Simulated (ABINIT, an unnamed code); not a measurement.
## TlBi2: heat capacity C_V against temperature, fitted and tested on a withheld row

System: TlBi2, 1 Tl and 2 Bi in the cell, space group P6/mmm. Cell as run: a = 5.636, b = 5.636, c = 3.338 Å, angles 90.0, 90.0, 120.0°, 3 atoms.

Method: DFT PBEsol, scalar-relativistic, plane waves, PseudoDojo norm-conserving pseudopotentials (ABINIT 10.8.3). Settings shared by all rows: cutoff 29 Ha, 6×6×8 k-mesh, nonlocal form Legendre, Gaussian occupations, smearing width 0.01 Ha, 2×2×4 q-mesh, DOS mesh 9×9×13. The base run prints -0.59 GPa, mostly the error of a finite basis; the relaxation, with a smoothed and higher cutoff, had brought the cell to rest. ABINIT PseudoDojo and the unnamed code, library NC differ by 0.5 cm⁻¹ in the root mean square and by 1.3 cm⁻¹ at most, 1.6 % of the highest mode compared (acoustic modes at Γ left out; ABINIT's values are those before the sum rule); the two use different potentials, and the cell was not relaxed for the second set. These are harmonic frequencies at zero temperature: anharmonic shifts and linewidths and thermal expansion are left out. Spin-orbit coupling is left out, which can matter for the heavy elements here. The cutoff lies under the value recommended for these files.

Harmonic thermodynamic functions per atom, summed over the density of states scaled to three modes an atom; melting is ignored.

Results; the value marked ? is withheld:

```tsv
temperature (K)	heat capacity C_V (J/mol-atom/K)
0	0.00
50	20.55
100	23.71
200	?
300	24.80
400	24.86
500	24.89
600	24.91
700	24.92
800	24.92
900	24.93
1000	24.93
```

Q: What heat capacity C_V should the row at temperature = 200 K hold? Fit a suitable law to the other rows.

**Law.** At high temperature the harmonic heat capacity approaches 3R as C_V = 3R (1 − Θ²/20T² + b/T⁴), a parabola in 1/T², with Θ the second-moment Debye temperature. Only rows above 0.85 × 3R are used. In symbols, C_V = c0 + c1 w + c2 w², w = 10⁴/T², with heat capacity C_V in J/mol-atom/K.

**Fit.** Least squares on 9 rows gives c0 = 24.9441, c1 = -1.3161 and c2 = 0.081992.

```tsv
temperature (K)	w	computed	fit	computed − fit
100	1	23.71	23.710	0.000
300	0.11111	24.80	24.799	0.001
400	0.0625	24.86	24.862	-0.002
500	0.04	24.89	24.892	-0.002
600	0.027778	24.91	24.908	0.002
700	0.020408	24.92	24.917	0.003
800	0.015625	24.92	24.924	-0.004
900	0.012346	24.93	24.928	0.002
1000	0.01	24.93	24.931	-0.001
```

The intercept, 24.94, stands against 3R = 24.94 J/(mol K). From the linear term, Θ = √(−20 × 10⁴ c1 / c0) = 103 K.

**Prediction.** At temperature = 200 K, w = 0.25, so the law predicts 24.620 J/mol-atom/K. The computed value is 24.62 J/mol-atom/K, within one unit of its last digit of the prediction. The row lies between fitted rows, so this is an interpolation. The miss is of the size of the rounding of the printed values.

Measured cost of this study's runs, whether or not they are used above (ABINIT, PBEsol, TlBi2, 3 atoms, k-mesh 6×6×8, cutoff 29 Ha), on shared hosts:

| run | q-mesh | hardware | wall time |
| --- | --- | --- | --- |
| single point | – | 16 MPI ranks of Arm Neoverse V2 | 18 s |
| phonons by linear response | 2×2×4 | 16 MPI ranks of Arm Neoverse V2 | 29 min |
| phonon density of states | 2×2×4 | 1 thread of Arm Neoverse V2 | 0.53 s |

Each time is that of one step. Some steps read the files of earlier runs, which need not all be listed here.

[Host names and launcher messages were left out of these logs when they were recorded.]

[Logs are printed without paths, hosts, clocks, repeated set-up lines and the standing remarks that a program may print on its own settings, such as how far it seeks lower states.]

[Hosts, paths, dates, database ids (printed as entryN), source tags and the programs' standing remarks are cut or masked in the printed files.]
